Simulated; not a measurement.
# B_Si in SiC (F-43m), charge +1

How does the lattice of SiC (F-43m) respond to B_Si at charge +1, and which states lie at the filling edge? The model is a cell of 54 host atoms with 1 Si taken out and 1 B put in.

Method: plane-wave PAW DFT, r2SCAN; relaxation and single points of a defect supercell at fixed charge in a uniform background.

### Step 1. Set-up

The cell holds 54 atoms: 26 Si, 27 C and 1 B. Cell: a = 9.242 Å, b = 9.242 Å, c = 9.242 Å, α = 60.0°, β = 60.0°, γ = 60.0°. It derives from SiC (space group F-43m). Nearest the centre at fractional (0.333, 0.667, 0.667): B35 at 0.00 Å, C30 at 1.89 Å, C34 at 1.89 Å, C36 at 1.89 Å, C18 at 1.89 Å, Si25 at 3.08 Å, Si23 at 3.08 Å, Si13 at 3.08 Å. The cell carries charge +1.

Structure file:

```xyz
54
Lattice="0.0000 6.5349 6.5349 6.5349 0.0000 6.5349 6.5349 6.5349 0.0000" Properties=species:S:1:pos:R:3 pbc="T T T"
Si    0.0000    0.0000    0.0000
C     1.0891    1.0891    1.0891
Si    2.1783    2.1783    0.0000
C     3.2674    3.2674    1.0891
Si    4.3566    4.3566    0.0000
C     5.4457    5.4457    1.0891
Si    2.1783    0.0000    2.1783
C     3.2674    1.0891    3.2674
Si    4.3566    2.1783    2.1783
C     5.4457    3.2674    3.2674
Si    6.5349    4.3566    2.1783
C     7.6240    5.4457    3.2674
Si    4.3566    0.0000    4.3566
C     5.4457    1.0891    5.4457
Si    6.5349    2.1783    4.3566
C     7.6240    3.2674    5.4457
Si    8.7132    4.3566    4.3566
C     9.8023    5.4457    5.4457
Si    0.0000    2.1783    2.1783
C     1.0891    3.2674    3.2674
Si    2.1783    4.3566    2.1783
C     3.2674    5.4457    3.2674
Si    4.3566    6.5349    2.1783
C     5.4457    7.6240    3.2674
Si    2.1783    2.1783    4.3566
C     3.2674    3.2674    5.4457
Si    4.3566    4.3566    4.3566
C     5.4457    5.4457    5.4457
Si    6.5349    6.5349    4.3566
C     7.6240    7.6240    5.4457
Si    4.3566    2.1783    6.5349
C     5.4457    3.2674    7.6240
Si    6.5349    4.3566    6.5349
C     7.6240    5.4457    7.6240
B     8.7132    6.5349    6.5349
C     9.8023    7.6240    7.6240
Si    0.0000    4.3566    4.3566
C     1.0891    5.4457    5.4457
Si    2.1783    6.5349    4.3566
C     3.2674    7.6240    5.4457
Si    4.3566    8.7132    4.3566
C     5.4457    9.8023    5.4457
Si    2.1783    4.3566    6.5349
C     3.2674    5.4457    7.6240
Si    4.3566    6.5349    6.5349
C     5.4457    7.6240    7.6240
Si    6.5349    8.7132    6.5349
C     7.6240    9.8023    7.6240
Si    4.3566    4.3566    8.7132
C     5.4457    5.4457    9.8023
Si    6.5349    6.5349    8.7132
C     7.6240    7.6240    9.8023
Si    8.7132    8.7132    8.7132
C     9.8023    9.8023    9.8023
```

Screening for the image-charge correction: ε∞ = 7.06, ε0 = 10.43, computed on the host (DFPT, PBEsol, on the r2SCAN cell), and a cell off the functional's own equilibrium shifts the ionic part.

The cell's shortest repeat is 9.2 Å.

### Step 2. Geometry, r2SCAN

Each atom starts 0.05 Å or so off its site in a random direction: a symmetric start keeps its symmetry, and would miss off-centre moves and Jahn–Teller distortions. Forces are taken on a 2×2×2 shifted mesh. The cell holds 1 electron fewer than the neutral one, with a uniform background that keeps it neutral on the whole.

File qp1.relax/input.yaml:

```yaml
crystal:
  lattice:
    - [0.0, 2.17829624, 2.17829624]
    - [2.17829624, 0.0, 2.17829624]
    - [2.17829624, 2.17829624, 0.0]
  atoms:
    - { symbol: Si, position: [0.0, 0.0, 0.0] }
    - { symbol: C, position: [0.25, 0.25, 0.25] }
  supercell: [3, 3, 3]
  defects: [{ substitution: { at: 34, symbol: B } }]
total_charge: 1
basis:
  ecutwfc: 500
  xc_grid: 2
hamiltonian:
  xc: r2scan
  pseudopotentials: { kind: paw, paw: { folder: soft_1 } }
kpoints:
  mp_grid: { grid: [2, 2, 2], shift: [0.5, 0.5, 0.5] }
scf:
  occupations: { method: fixed }
  max_iter: 60
output:
  forces: true
  charged_corrections: { epsilon: 7.06, static_epsilon: 10.43 }
relax:
  f_tol: 0.02
  max_steps: 80
  random_displacement: { amplitude: 0.05, seed: 4577 }
checkpoint:
  write: "../qp1.relax.run"
  compress: false
  write_wavefunctions: true
  write_every: 100000
```

Launch:

```bash
$ dft run input.yaml --threads 4 --pin off --max-ram 7536MiB --backend cpu --events-out ev --progress --plain --runs-dir out
```

Numbers of over 12 decimals in the logs are rounded to 6 here.

The program printed:

```text
[... repeated set-up lines and file paths are left out, and long positions are rounded to six places ...]
Engine: dft, aarch64-unknown-linux-gnu
Pseudopotentials: kind: paw
Pseudopotential: Si, paw, valence charge 4, recommended cutoff 500 eV (meta_gga), soft_1/Si.paw
Pseudopotential: C, paw, valence charge 4, recommended cutoff 500 eV (meta_gga), soft_1/C.paw
Pseudopotential: B, paw, valence charge 3, recommended cutoff 500 eV (meta_gga), soft_1/B.paw
Functional definition: r2SCAN
  parameter k0 = 0.174
  parameter k1 = 0.065
  parameter a1 = 4.9479
  exchange = r2scan_x(k0 = k0, k1 = k1, a1 = a1)
  correlation = r2scan_c
Crystal: 54 atoms, lattice volume = 558.142 Å³
Basis set: ecut = 500 eV, 14163 PW (Γ), exchange–correlation on 144×144×144 points (8 copies of the dense FFT grid, shifted against one another)
Bands: 161, of which v1, the nominal top of the filled ones, is band 107 counted from 1 (106 counted from 0)
Symmetry: 1 space group operations
k-points: 4 of 8 (time reversal used)
Non-local potential: Si, projectors of the file, l = 0: 2, l = 1: 2, l = 2: 1
Non-local potential: C, projectors of the file, l = 0: 2, l = 1: 2, l = 2: 1
Non-local potential: B, projectors of the file, l = 0: 2, l = 1: 2, l = 2: 1
PAW form: soft (Blöchl's): semilocal exchange-correlation on the pseudo side does not see the compensation charge
PAW frozen core: Si, regenerated for the run's functional (the file was generated under x = pbe(κ = 0.804, μ = 0.219515), c = pbe(β = 0.066725))
PAW frozen core: C, regenerated for the run's functional (the file was generated under x = pbe(κ = 0.804, μ = 0.219515), c = pbe(β = 0.066725))
PAW frozen core: B, regenerated for the run's functional (the file was generated under x = pbe(κ = 0.804, μ = 0.219515), c = pbe(β = 0.066725))
PAW one-centre angular grid: Si, 302 points (default); XC on 160 Gauss nodes
PAW one-centre angular grid: C, 302 points (default); XC on 219 of its mesh's 2255 points in the sphere
PAW one-centre angular grid: B, 302 points (default); XC on 223 of its mesh's 2233 points in the sphere
Initial density: superposition of atomic densities (chi_scale 0.1, normalization cell, long waves kept (reshape's long-wave potential 0.04 eV rms))
Initial wavefunctions: pseudopotential atomic-orbital guess
Functional: x = r2scan, c = r2scan; τ floored in thin density (d = 2e-4 eV/Å³)
SCF iter   1: F=—  HF=-23616.195654 eV  |F-HF|=—  |Δ(HF+E_count)|=         —  Δρ=1.32e-1  dr2=1.19e2  dr2_τ=1.33e1  ethr=3.10e-3  ⟨swp⟩=5.0  Hψ=2249  notcnv=0  defer=206
preconditioner: auto → Resta (q_TF=auto, 2.325 Å⁻¹)  ε∞=3.9  [insulator: Δε(μ)=0.084 eV  Ē_g=13.540 eV  n_scr=112 (ndim 8)  ℏωp=23.0 eV  f_vac=0.000  ε∞_Penn≈3.9]
SCF iter   2: F=—  HF=-23586.662460 eV  |F-HF|=—  |Δ(HF+E_count)|=    2.95e1  Δρ=4.88e-2  dr2=1.29e1  dr2_τ=1.41e0  ethr=3.10e-3  ⟨swp⟩=3.2  Hψ=1391  notcnv=0  defer=206
SCF iter   3: F=—  HF=-23587.375699 eV  |F-HF|=—  |Δ(HF+E_count)|=   7.13e-1  Δρ=2.05e-2  dr2=2.18e0  dr2_τ=1.22e-1  ethr=3.10e-3  ⟨swp⟩=3.0  Hψ=863  notcnv=0  defer=207
SCF iter   4: F=—  HF=-23587.622006 eV  |F-HF|=—  |Δ(HF+E_count)|=   2.46e-1  Δρ=9.33e-3  dr2=9.08e-1  dr2_τ=6.36e-2  ethr=1.02e-3  ⟨swp⟩=3.8  Hψ=1001  notcnv=0  defer=207
SCF iter   5: F=—  HF=-23587.534540 eV  |F-HF|=—  |Δ(HF+E_count)|=   8.75e-2  Δρ=1.55e-3  dr2=1.52e-2  dr2_τ=6.98e-4  ethr=4.24e-4  ⟨swp⟩=3.0  Hψ=789  notcnv=0  defer=208
SCF iter   6: F=—  HF=-23587.535551 eV  |F-HF|=—  |Δ(HF+E_count)|=   1.01e-3  Δρ=5.57e-4  dr2=2.28e-3  dr2_τ=1.79e-4  ethr=7.09e-6  ⟨swp⟩=3.0  Hψ=867  notcnv=0  defer=208
SCF iter   7: F=—  HF=-23587.535519 eV  |F-HF|=—  |Δ(HF+E_count)|=   3.21e-5  Δρ=2.12e-4  dr2=5.19e-4  dr2_τ=2.96e-5  ethr=1.07e-6  ⟨swp⟩=2.5  Hψ=1003  notcnv=0  defer=208
SCF iter   8: F=—  HF=-23587.535473 eV  |F-HF|=—  |Δ(HF+E_count)|=   4.62e-5  Δρ=6.40e-5  dr2=3.38e-5  dr2_τ=1.92e-6  ethr=2.43e-7  ⟨swp⟩=2.0  Hψ=743  notcnv=0  defer=208
SCF iter   9: F=-23587.535472 eV  HF=-23587.535473 eV  |F-HF|=1.23e-6  |Δ(HF+E_count)|=   5.87e-8  Δρ=1.99e-5  dr2=2.84e-6  dr2_τ=2.39e-7  ethr=4.67e-9  ⟨swp⟩=5.0  Hψ=2006  notcnv=0
SCF 1 converged in 9 iterations: F = -23587.535472 eV  dr2 = 2.84e-6
  greatest PAW one-centre occupation: 0.665 electrons in one spin orbital (limit 2), on the C atom at site 49 (counted from 0), in its partial waves of l = 0
relax step   1: F+E_penalty+E_count = -23587.53547174 eV  Δ(F+E_penalty+E_count) = +0.000e0 eV  max|allowed force component| = 2.324e0 eV/Å  Δτ_max = 0.0000 Å  (9 SCF iters, dr2 threshold 1.00e-5 eV, accepted)
[... the SCF cycles and remarks between the steps are left out from here to the last step ...]
relax step   2: F+E_penalty+E_count = -23589.19089803 eV  Δ(F+E_penalty+E_count) = -1.655e0 eV  max|allowed force component| = 1.279e0 eV/Å  Δτ_max = 0.1291 Å  (6 SCF iters, dr2 threshold 1.00e-4 eV, accepted)
relax step   3: F+E_penalty+E_count = -23589.55651810 eV  Δ(F+E_penalty+E_count) = -3.656e-1 eV  max|allowed force component| = 1.138e0 eV/Å  Δτ_max = 0.1833 Å  (6 SCF iters, dr2 threshold 1.00e-4 eV, accepted)
relax step   4: F+E_penalty+E_count = -23589.68012872 eV  Δ(F+E_penalty+E_count) = -1.236e-1 eV  max|allowed force component| = 1.794e-1 eV/Å  Δτ_max = 0.1196 Å  (5 SCF iters, dr2 threshold 1.00e-4 eV, accepted)
relax step   5: F+E_penalty+E_count = -23589.68887476 eV  Δ(F+E_penalty+E_count) = -8.746e-3 eV  max|allowed force component| = 8.669e-2 eV/Å  Δτ_max = 0.0177 Å  (5 SCF iters, dr2 threshold 2.01e-6 eV, accepted)
relax step   6: F+E_penalty+E_count = -23589.69080109 eV  Δ(F+E_penalty+E_count) = -1.926e-3 eV  max|allowed force component| = 2.318e-2 eV/Å  Δτ_max = 0.0077 Å  (5 SCF iters, dr2 threshold 4.70e-7 eV, accepted)
SCF iter   1: F=—  HF=-23589.691405 eV  |F-HF|=—  |Δ(HF+E_count)|=         —  Δρ=3.05e-4  dr2=6.25e-4  dr2_τ=2.11e-4  ethr=3.03e-6  ⟨swp⟩=4.0  Hψ=1209  notcnv=0  defer=208
SCF iter   2: F=—  HF=-23589.691349 eV  |F-HF|=—  |Δ(HF+E_count)|=   5.61e-5  Δρ=1.39e-4  dr2=9.53e-5  dr2_τ=6.28e-6  ethr=2.92e-7  ⟨swp⟩=2.2  Hψ=904  notcnv=0  defer=208
SCF iter   3: F=—  HF=-23589.691105 eV  |F-HF|=—  |Δ(HF+E_count)|=   2.43e-4  Δρ=5.46e-5  dr2=1.68e-5  dr2_τ=1.31e-6  ethr=4.45e-8  ⟨swp⟩=2.0  Hψ=789  notcnv=0  defer=192
SCF iter   4: F=—  HF=-23589.691103 eV  |F-HF|=—  |Δ(HF+E_count)|=   2.06e-6  Δρ=1.01e-5  dr2=3.95e-7  dr2_τ=3.60e-8  ethr=7.84e-9  ⟨swp⟩=2.0  Hψ=803  notcnv=0  defer=192
SCF iter   5: F=-23589.691103 eV  HF=-23589.691103 eV  |F-HF|=1.06e-8  |Δ(HF+E_count)|=   1.31e-7  Δρ=3.71e-6  dr2=7.19e-8  dr2_τ=6.46e-9  ethr=4.67e-11  ⟨swp⟩=5.0  Hψ=2058  notcnv=0
SCF 7 converged in 5 iterations: F = -23589.691103 eV  dr2 = 7.19e-8
relax step   7: F+E_penalty+E_count = -23589.69110312 eV  Δ(F+E_penalty+E_count) = -3.020e-4 eV  max|allowed force component| = 1.506e-2 eV/Å  Δτ_max = 0.0053 Å  (5 SCF iters, accepted)
NSCF: frozen V_eff on 4 k-points
the band table was solved once a step of the walk had ended and its energy, with any forces and stress, was formed, with the checks that follow a solve (3869 applications of the Hamiltonian). They found nothing against the state; [...]
iter 1 solved again at ethr=3.36e-11 eV; its pass at ethr=3.10e-3 eV (dr2=7.19e-8 eV) is discarded
SCF iter   1: F=—  HF=-23589.691103 eV  |F-HF|=—  |Δ(HF+E_count)|=         —  Δρ=3.71e-6  dr2=7.19e-8  dr2_τ=6.46e-9  ethr=3.36e-11  ⟨swp⟩=1.0  Hψ=1800  notcnv=0
SCF iter   2: F=-23589.691103 eV  HF=-23589.691103 eV  |F-HF|=8.32e-9  |Δ(HF+E_count)|=   7.26e-9  Δρ=2.03e-6  dr2=1.50e-8  dr2_τ=8.65e-10  ethr=3.36e-11  ⟨swp⟩=4.0  Hψ=1619  notcnv=0
SCF 8 converged in 2 iterations: F = -23589.691103 eV  dr2 = 1.50e-8
NSCF: frozen V_eff on 4 k-points
the band table was solved once a step of the walk had ended and its energy, with any forces and stress, was formed, with the checks that follow a solve (2437 applications of the Hamiltonian). They found nothing against the state; [...]
SCF converged after 2 iterations
Free energy (F): -23589.691103 eV
Harris-Foulkes:  -23589.691103 eV  (|F-HF|=8.32e-9)
Internal energy: -23589.691103 eV  (E = F + TS)
E sigma→0 (E₀):  -23589.691103 eV
Fermi energy:    9.190693 eV
--- Per-component energies (eV) ---
  E_band       = 643.245034
  E_kinetic    = 3569.808772
  E_local      = -2566.339294  (includes V_loc(G=0)·N_el)
  E_nonlocal   = 1171.338394
  E_hartree    = 856.905070
  E_xc         = -2696.303056
  E_vxc        = -3141.234171  (∫ρ·V_xc dr)
  E_paw        = -16296.092107  (= ΣΔE_a)
  E_vpaw       = -250.845382  (= ΣTr[D̂ρ^β])
  E_aug_tail   = 0.000383  (compensation charges beyond the density's cutoff)
  E_vtau       = 146.706132  (kinetic-family band-sum trace: ∫τ·v_τ [+ j·A + Jᵃ·Aᵃ] dr)
  E_ewald      = -7626.334667
  E_core_change = -2.674598  (= ΣΔE_core)
  E_smearing   = -0.000000  (= −TS)
  E_closure    = 0.000000  (closes the sum)
  E_deformation_potential = 17.871328  (in the stress; not in F)
  Σ components = -23589.691103   (vs F -23589.691103, Δ=0.00e0)
--- Forces (eV/Å), atoms counted from 1 ---
  atom   1  Si     0.00234939     0.00504458     0.00155573
  atom   2  C     -0.00288570    -0.00395449     0.00111768
  [... 2 atoms left out ...]
  atom   5  Si     0.00396587    -0.00388176     0.00812885
  [... 7 atoms left out ...]
  atom  13  Si    -0.00135224     0.00675688    -0.00185272
  [... 4 atoms left out ...]
  atom  18  C     -0.00191377     0.00539393    -0.00449919
  [... 4 atoms left out ...]
  atom  23  Si    -0.00183488    -0.00090391     0.00361280
  [... 6 atoms left out ...]
  atom  30  C      0.00249845     0.00075878    -0.00850784
  atom  31  Si    -0.00238744     0.00031074     0.00321743
  [... 2 atoms left out ...]
  atom  34  C      0.00483567    -0.00017605    -0.00543073
  atom  35  B     -0.00306031     0.00400864     0.01517873
  atom  36  C     -0.00182798    -0.00277736    -0.01152091
  [... 16 atoms left out ...]
  atom  53  Si    -0.00184648    -0.00338410    -0.00147163
  [... 1 atom left out ...]
  max |Σ_I F_I| component: 2.94e-3 eV/Å
--- Charged-cell corrections in eV (Makov–Payne, q = +1.000 e, ε = 10.430) ---
  F (periodic)     = -23589.691103  (uncorrected; the corrections below are reported, never added to it)
  E_corr1          = +0.242156  (monopole, q²α_M/2εL)
  F Makov-Payne    = -23589.448947  (F + E_corr1; no measured alignment; for a localised charge, not one spread in a band: unchecked)
  no potential alignment in this run, which stands beside a crystal: run the host's input off dft write-host-input, and read the two finished runs by dft place-levels (neither reads a slab, a wire or a sheet, whose cell leaves a vacuum)
--- Band table (eV) ---
  k-point 0: bands = ["-6.7959", "-5.7051", "-5.0321", "-5.0304", [... 153 left out ...] "17.7001", "17.7116", "17.7660", "18.1126"]
  k-point 1: bands = ["-6.4304", "-6.0590", "-5.6971", "-5.3601", [... 153 left out ...] "17.6979", "17.7848", "17.8576", "17.8881"]
  [... further k-points left out ...]
--- Relaxed structure (7 steps of the walk, 7 accepted, 0 SCFs on fresh bases) ---
  F+E_penalty+E_count = -23589.69110312 eV   max|allowed force component| = 1.506e-2 eV/Å
  atoms:
    - { symbol: Si, position: [-0.000342, -0.000313, 0.000875] }
    - { symbol: C, position: [0.082925, 0.082622, 0.083882] }
    [... 2 atoms left out ...]
    - { symbol: Si, position: [0.003173, -0.003872, 0.667907] }
    [... 7 atoms left out ...]
    - { symbol: Si, position: [0.003314, 0.666017, -0.002028] }
    [... 4 atoms left out ...]
    - { symbol: C, position: [0.098421, 0.744334, 0.744578] }
    [... 4 atoms left out ...]
    - { symbol: Si, position: [0.332906, -0.003747, 0.667968] }
    [... 6 atoms left out ...]
    - { symbol: C, position: [0.411474, 0.431291, 0.744547] }
    - { symbol: Si, position: [0.333134, 0.666045, -0.001715] }
    [... 2 atoms left out ...]
    - { symbol: C, position: [0.412279, 0.745104, 0.428590] }
    - { symbol: B, position: [0.332377, 0.665479, 0.674901] }
    - { symbol: C, position: [0.410634, 0.743509, 0.744442] }
    [... 16 atoms left out ...]
    - { symbol: Si, position: [0.663371, 0.665809, 0.667946] }
    [... 1 atom left out ...]
```

Elapsed: 2.7 min, on 4 threads of Arm Neoverse V1, shared host; peak memory 2.7 GiB.

Relaxation path:

| step | energy less that of the first step (eV) | largest force component (eV/Å) |
| --- | --- | --- |
| 1 | 0.0000 | 2.3236 |
| 2 | -1.6554 | 1.2789 |
| 3 | -2.0210 | 1.1381 |
| 4 | -2.1447 | 0.1794 |
| 5 | -2.1534 | 0.0867 |
| 6 | -2.1553 | 0.0232 |
| 7 | -2.1556 | 0.0151 |

The atoms that moved most (Å, from the sites as typed, ahead of the random displacement, the mean shift of all atoms taken out):

| atom | dx | dy | dz | length |
| --- | --- | --- | --- | --- |
| C36 | -0.079 | -0.079 | -0.076 | 0.135 |
| C18 | -0.073 | 0.060 | 0.068 | 0.116 |
| C30 | 0.060 | -0.073 | 0.068 | 0.116 |
| C34 | 0.046 | 0.046 | -0.055 | 0.085 |
| B35 | 0.046 | 0.044 | -0.008 | 0.064 |
| Si17 | 0.002 | 0.027 | 0.026 | 0.038 |
| Si29 | 0.027 | 0.001 | 0.026 | 0.037 |
| Si33 | 0.025 | 0.025 | -0.001 | 0.036 |

The largest force component ends at 0.0151 eV/Å, within the tolerance of 0.02 eV/Å. The energy fell by 2.16 eV, counted from the randomly displaced start.

Neighbours of B35 at the end:

| atom | distance (Å) |
| --- | --- |
| C36 | 1.705 |
| C18 | 1.767 |
| C30 | 1.769 |
| C34 | 1.859 |
| Si31 | 2.995 |
| Si13 | 3.014 |
| Si25 | 3.015 |
| Si23 | 3.028 |
| Si53 | 3.029 |
| Si5 | 3.050 |
| Si47 | 3.052 |
| Si17 | 3.069 |
| Si29 | 3.070 |
| Si21 | 3.084 |
| Si51 | 3.085 |

[end of part 1 of 2]

[Logs are printed without paths, hosts, clocks, repeated set-up lines and the standing remarks that a program may print on its own settings, such as how far it seeks lower states.]

[Hosts, paths, dates, database ids (printed as entryN), source tags and the programs' standing remarks are cut or masked in the printed files.]

[A defect's name tells the site on which it was built; relaxed atoms can leave that site.]

[For some hosts the program warned that the k-mesh of the response run may be too coarse for force constants and the static dielectric constant; such warnings are not shown here.]
